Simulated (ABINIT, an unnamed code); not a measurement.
# Quasiparticle gap of K2NaInF6 (Fm-3m) in ABINIT

Wanted: ground state, empty states, screening and self-energy for K2NaInF6 (Fm-3m).

Main program and level: ABINIT 10.8.3; PBEsol and many-body steps on it, plane waves.

This is a report of a sequence of runs, with most program output left out.

## 1. Set-up

The structure is cubic, space group Fm-3m (No. 225). The conventional cell has a = 8.732 Å, b = 8.732 Å, c = 8.732 Å, α = 90.00°, β = 90.00°, γ = 90.00°. Nearest to K lie 12 F at 3.09 Å. Na has 6 F at 2.27 Å nearest. In has 6 F at 2.10 Å nearest. F has 1 In at 2.10 Å and 1 Na at 2.27 Å and 4 K at 3.09 Å nearest. Farther neighbours and most contacts between anions are not listed.

Coordinates:

```cif
data_structure
_symmetry_space_group_name_H-M 'Fm-3m'
_symmetry_Int_Tables_number 225
_cell_length_a 8.7316
_cell_length_b 8.7316
_cell_length_c 8.7316
_cell_angle_alpha 90.000
_cell_angle_beta 90.000
_cell_angle_gamma 90.000
_cell_volume 665.70
loop_
_atom_site_label
_atom_site_type_symbol
_atom_site_symmetry_multiplicity
_atom_site_Wyckoff_symbol
_atom_site_fract_x
_atom_site_fract_y
_atom_site_fract_z
_atom_site_occupancy
K1 K 8 c 0.25000 0.25000 0.75000 1
Na1 Na 4 b 0.50000 0.00000 0.00000 1
In1 In 4 a 0.00000 0.00000 0.00000 1
F1 F 24 e 0.24052 0.00000 0.00000 1
```

The cell and positions are those that the Materials Project relaxed with its own functionals (PBE, PBE+U or r2SCAN), kept fixed.

## 2. Ground state

This step: ABINIT 10.8.3; DFT, PBEsol, plane waves, norm-conserving pseudopotentials.

The ground-state density comes first.

The input, run.abi:

```
acell 3*1.0 Angstrom
rprim 
  0.000000000000 4.365792000000 4.365792000000
  4.365792000000 0.000000000000 4.365792000000
  4.365792000000 4.365792000000 0.000000000000
ntypat 4
znucl 19 11 49 9
natom 10
typat 1 1 2 3 4 4 4 4 4 4
xred 
  0.750000000000 0.750000000000 0.750000000000
  0.250000000000 0.250000000000 0.250000000000
  0.500000000000 0.500000000000 0.500000000000
  0.000000000000 0.000000000000 0.000000000000
  0.759484000000 0.240516000000 0.240516000000
  0.240516000000 0.240516000000 0.759484000000
  0.240516000000 0.759484000000 0.759484000000
  0.240516000000 0.759484000000 0.240516000000
  0.759484000000 0.240516000000 0.759484000000
  0.759484000000 0.759484000000 0.240516000000
pp_dirpath "pseudos"
pseudos "K.upf, Na.upf, In.upf, F.upf"
ecut 38
ngkpt 4 4 4
nshiftk 1
shiftk 0 0 0
kptopt 1
chksymbreak 0
nband 54
occopt 1
tolvrs 1e-10
nstep 60
prtwf 0
optforces 0
optstress 0
indata_prefix "in"
outdata_prefix "out"
tmpdata_prefix "tmp"
```

The run is started by

```bash
> OMP_NUM_THREADS=1 mpirun -n 8 abinit run.abi > log
```

Elapsed: 1.7 min, on 8 MPI ranks of Intel Xeon Platinum 8259CL at 2.50GHz (Skylake/Cascade Lake), shared host; peak memory 1.5 GiB.

Numbers from this step:

- total energy: -12320.0001 eV
- gap: 5.132 eV
- k of the valence top: 0, 0, 0
- k of the conduction bottom: 0, 0, 0
- least direct gap: 5.132 eV

The gap is direct, at Γ.

## 3. Bands along the symmetry lines

Levels along a band path, at the cheap level, show where the edges lie and whether the meshes to come will hold them.

run.abi, as its differences from that of step 2:

```diff
@@ -23,14 +23,40 @@
 ecut 38
-ngkpt 4 4 4
-nshiftk 1
-shiftk 0 0 0
-kptopt 1
-chksymbreak 0
-nband 54
-occopt 1
-tolvrs 1e-10
-nstep 60
+iscf -2
+irdden 1
+kptopt 0
+nkpt 26
+kpt 
+  0.00000000 0.00000000 0.00000000
+  0.12500000 0.00000000 0.12500000
+  0.25000000 0.00000000 0.25000000
+  0.37500000 0.00000000 0.37500000
+  0.50000000 0.00000000 0.50000000
+  0.53125000 0.06250000 0.53125000
+  0.56250000 0.12500000 0.56250000
+  0.59375000 0.18750000 0.59375000
+  0.62500000 0.25000000 0.62500000
+  0.37500000 0.37500000 0.75000000
+  0.28125000 0.28125000 0.56250000
+  0.18750000 0.18750000 0.37500000
+  0.09375000 0.09375000 0.18750000
+  0.00000000 0.00000000 0.00000000
+  0.12500000 0.12500000 0.12500000
+  0.25000000 0.25000000 0.25000000
+  0.37500000 0.37500000 0.37500000
+  0.50000000 0.50000000 0.50000000
+  0.50000000 0.43750000 0.56250000
+  0.50000000 0.37500000 0.62500000
+  0.50000000 0.31250000 0.68750000
+  0.50000000 0.25000000 0.75000000
+  0.50000000 0.18750000 0.68750000
+  0.50000000 0.12500000 0.62500000
+  0.50000000 0.06250000 0.56250000
+  0.50000000 0.00000000 0.50000000
+istwfk *1
+nband 52
+nbdbuf 2
+tolwfr 1e-08
+nstep 40
 prtwf 0
-optforces 0
-optstress 0
+prtvol 0
 indata_prefix "in"
```

The job ended after 2.9 min (8 MPI ranks; peak memory 1.3 GiB).

Numbers from this step:

* gap: 5.132 eV
* k of the valence top: 0, 0, 0
* k of the conduction bottom: 0, 0, 0
* least direct gap: 5.132 eV

The gap is 5.132 eV, as in the run before at this level.

Electronic bands along the path, in eV, zero at the top of the highest filled band:

| point | band 42 | band 43 | band 44 | band 45 | band 46 | band 47 | band 48 | band 49 |
| --- | --- | --- | --- | --- | --- | --- | --- | --- |
| Γ | -0.19 | 0.00 | 0.00 | 0.00 | 5.13 | 9.37 | 9.37 | 9.37 |
| halfway | -0.20 | -0.18 | -0.18 | -0.01 | 5.83 | 8.74 | 9.75 | 9.75 |
| X | -0.43 | -0.43 | -0.20 | -0.01 | 6.65 | 8.49 | 9.94 | 10.24 |
| halfway | -0.41 | -0.38 | -0.20 | -0.03 | 6.66 | 8.56 | 9.62 | 10.10 |
| U | -0.37 | -0.29 | -0.21 | -0.07 | 6.66 | 8.76 | 9.10 | 10.17 |
| jump to K | -0.37 | -0.29 | -0.21 | -0.07 | 6.66 | 8.76 | 9.10 | 10.17 |
| halfway | -0.27 | -0.14 | -0.08 | -0.07 | 5.89 | 8.69 | 9.52 | 9.83 |
| Γ | -0.19 | 0.00 | 0.00 | 0.00 | 5.13 | 9.37 | 9.37 | 9.37 |
| halfway | -0.25 | -0.06 | -0.06 | -0.06 | 5.67 | 8.71 | 9.69 | 9.69 |
| L | -0.30 | -0.15 | -0.07 | -0.07 | 6.38 | 8.19 | 10.06 | 10.06 |
| halfway | -0.27 | -0.25 | -0.15 | -0.10 | 6.53 | 8.49 | 9.36 | 10.01 |
| W | -0.44 | -0.19 | -0.16 | -0.16 | 6.69 | 9.03 | 9.03 | 9.54 |
| halfway | -0.43 | -0.32 | -0.20 | -0.05 | 6.67 | 8.63 | 9.62 | 9.68 |
| X | -0.43 | -0.43 | -0.20 | -0.01 | 6.65 | 8.49 | 9.94 | 10.24 |

## 4. Empty states on the mesh, 2×2×2 mesh, 473 bands

The sums over transitions need many empty states on a uniform mesh; this step solves for them.

The input, run.abi:

```
acell 3*1.0 Angstrom
rprim 
  0.000000000000 4.365792000000 4.365792000000
  4.365792000000 0.000000000000 4.365792000000
  4.365792000000 4.365792000000 0.000000000000
ntypat 4
znucl 19 11 49 9
natom 10
typat 1 1 2 3 4 4 4 4 4 4
xred 
  0.750000000000 0.750000000000 0.750000000000
  0.250000000000 0.250000000000 0.250000000000
  0.500000000000 0.500000000000 0.500000000000
  0.000000000000 0.000000000000 0.000000000000
  0.759484000000 0.240516000000 0.240516000000
  0.240516000000 0.240516000000 0.759484000000
  0.240516000000 0.759484000000 0.759484000000
  0.240516000000 0.759484000000 0.240516000000
  0.759484000000 0.240516000000 0.759484000000
  0.759484000000 0.759484000000 0.240516000000
pp_dirpath "pseudos"
pseudos "K.upf, Na.upf, In.upf, F.upf"
ecut 38
ngkpt 2 2 2
nshiftk 1
shiftk 0 0 0
kptopt 1
chksymbreak 0
iscf -2
irdden 1
istwfk *1
nband 473
nbdbuf 42
tolwfr 1e-09
nstep 60
prtvol 0
indata_prefix "in"
outdata_prefix "out"
tmpdata_prefix "tmp"
```

The run is started by

```bash
> OMP_NUM_THREADS=2 mpirun -n 3 abinit run.abi > log
```

It took 8.2 min on 3 MPI ranks; peak memory 0.71 GiB; 41 min of CPU time.

Numbers from this step:

```yaml
gap: 5.132 eV
k_of_the_valence_top: 0, 0, 0
k_of_the_conduction_bottom: 0, 0, 0
least_direct_gap: 5.132 eV
k_points_computed: 3
lowest_point_of_the_top_converged_band_above_the_valence_top: 98.7248 eV
```

On this mesh the gap is 5.132 eV.

## 5. Screening, 2×2×2 mesh, 431 bands, screening to 217.7 eV

The RPA dielectric matrix is built and inverted for each q.

This step: RPA screening on PBEsol, plane waves, norm-conserving pseudopotentials.

run.abi, as its differences from that of step 4:

```diff
@@ -28,10 +28,11 @@
 chksymbreak 0
-iscf -2
-irdden 1
 istwfk *1
-nband 473
-nbdbuf 42
-tolwfr 1e-09
-nstep 60
-prtvol 0
+occopt 1
+irdwfk 1
+optdriver 3
+nband 431
+ecuteps 8
+inclvkb 2
+awtr 1
+symchi 1
 indata_prefix "in"
```

The run is started by

```bash
> OMP_NUM_THREADS=1 mpirun -n 8 abinit run.abi > log
```

Wall time 4.9 min (8 MPI ranks); peak memory 6.7 GiB; 39 min of CPU time.

Numbers from this step:

| Item | Value |
| --- | --- |
| ε∞ with local fields, on this mesh, along the program's q direction | 1.987 |
| the same without local fields | 2.194 |
| plasma frequency | 27.31 eV |
| plane waves in the screening matrix | 1243 |

Local fields lower ε∞ by 9 %. On a Γ-centred mesh this coarse the value itself is usually too large, while a short band sum pulls it down.

## 6. Self-energy, 2×2×2 mesh, 431 bands, screening to 217.7 eV

The self-energy is evaluated for the states that the input lists, and the levels follow from it, in one-shot runs by the linearised quasiparticle equation.

This step: G0W0 on PBEsol, plane waves, norm-conserving pseudopotentials.

run.abi, as its differences from that of step 5:

```diff
@@ -31,8 +31,15 @@
 irdwfk 1
-optdriver 3
+optdriver 4
 nband 431
+gwcalctyp 0
+ecutsigx 38
+symsigma 1
+nkptgw 1
+kptgw 
+  0.0000000000 0.0000000000 0.0000000000
+bdgw 
+  43 49
 ecuteps 8
-inclvkb 2
-awtr 1
-symchi 1
+irdscr 1
+ppmodel 1
 indata_prefix "in"
```

Run time: 1.8 min. Hardware: 8 MPI ranks; peak memory 6.6 GiB.

This step gave:

```yaml
g0w0_gap_on_the_points_computed: 8.874 eV
starting_gap_on_the_mesh: 5.132 eV
k_of_the_valence_top: 0, 0, 0
k_of_the_conduction_bottom: 0, 0, 0
z_at_the_valence_top: 0.806
z_at_the_conduction_bottom: 0.883
least_direct_g0w0_gap_on_the_computed_points: 8.874 eV
```

The gap on the mesh goes from 5.13 eV to 8.87 eV, a correction of +3.74 eV.

Limits: finite bands, cutoff and mesh; no spin-orbit coupling; coarse k mesh. v1 is the top filled band, c1 the lowest empty one. The levels before and after the correction (eV, zero at the valence-band top of each column):

|  | conduction bottom | valence top |
| --- | --- | --- |
| Kohn-Sham | 5.13 | 0.00 |
| G0W0 | 8.87 | 0.00 |

|  | level | energy (eV) |
| --- | --- | --- |
| Kohn-Sham | Γ v3-v1 | 0.000 |
| Kohn-Sham | Γ c1 | 5.132 |
| Kohn-Sham | Γ c2-c4 | 9.371 |
| G0W0 | Γ v3-v1 | 0.000 |
| G0W0 | Γ c1 | 8.874 |
| G0W0 | Γ c2-c4 | 13.497 |

## 7. Where the time went

Times are wall times on the hardware named with each run, good to a factor of about two.

| step | time | share | memory (GiB) |
| --- | --- | --- | --- |
| ground state | 1.7 min | 9 % | 1.5 |
| bands along the symmetry lines | 2.9 min | 15 % | 1.3 |
| empty states on the mesh | 8.2 min | 42 % | 0.71 |
| screening | 4.9 min | 25 % | 6.7 |
| self-energy | 1.8 min | 9 % | 6.6 |

## 8. Results

| Property | Result |
| --- | --- |
| PBEsol gap | 5.13 eV, direct |
| G0W0 gap on the mesh | 8.87 eV |
| GW settings | 2×2×2 mesh, 431 bands, screening to 217.7 eV, Godby-Needs plasmon pole |
| known limits | not at the basis limit; no spin-orbit coupling; coarse k mesh |

G0W0 moves the gap on the mesh from 5.13 eV to 8.87 eV (+3.74 eV), with Z of 0.81 and 0.88 at the edges. Local fields lower the RPA ε∞ on this mesh from 2.19 to 1.99; a Γ-centred mesh this coarse tends to raise both, most where the direct gap is narrow, while a short band sum lowers them. Only 1 of the mesh's irreducible points was corrected, so a valley elsewhere could overtake. The dearest step here is «empty states on the mesh». Bands and cutoff are finite, so the gap is not at the basis limit. The miss can reach some tenths of an eV and take either sign; the mesh is an error of its own. In the G0W0 run levels were corrected at 1 k point alone, so a gap called «on the mesh» is the least over those, and an edge elsewhere would be missed. The 2×2×2 mesh is coarse for this cell, which bears on the long-range parts of exchange and screening. The many-body steps are scalar-relativistic: spin-orbit coupling is not in them.

[Paths, hosts, dates, memory and timing lines, banners, echoed tables and standing remarks are left out of the program output.]

[Logs are printed without paths, hosts, clocks, repeated set-up lines and the standing remarks that a program may print on its own settings, such as how far it seeks lower states.]

[Runs of the session that timed out or met a known fault of the program may be left out.]

[Hosts, paths, dates, database ids (printed as entryN), source tags and the programs' standing remarks are cut or masked in the printed files.]

[G0W0 gaps are taken among the corrected bands and points alone; a level outside them can change the order at an edge.]

[Where the unnamed code stands beside ABINIT at settings called matched, ABINIT's density can come from a denser mesh and the files from another edition; pairs whose starting gaps differed by over 0.03 eV were left out, so agreement reads better than it is.]
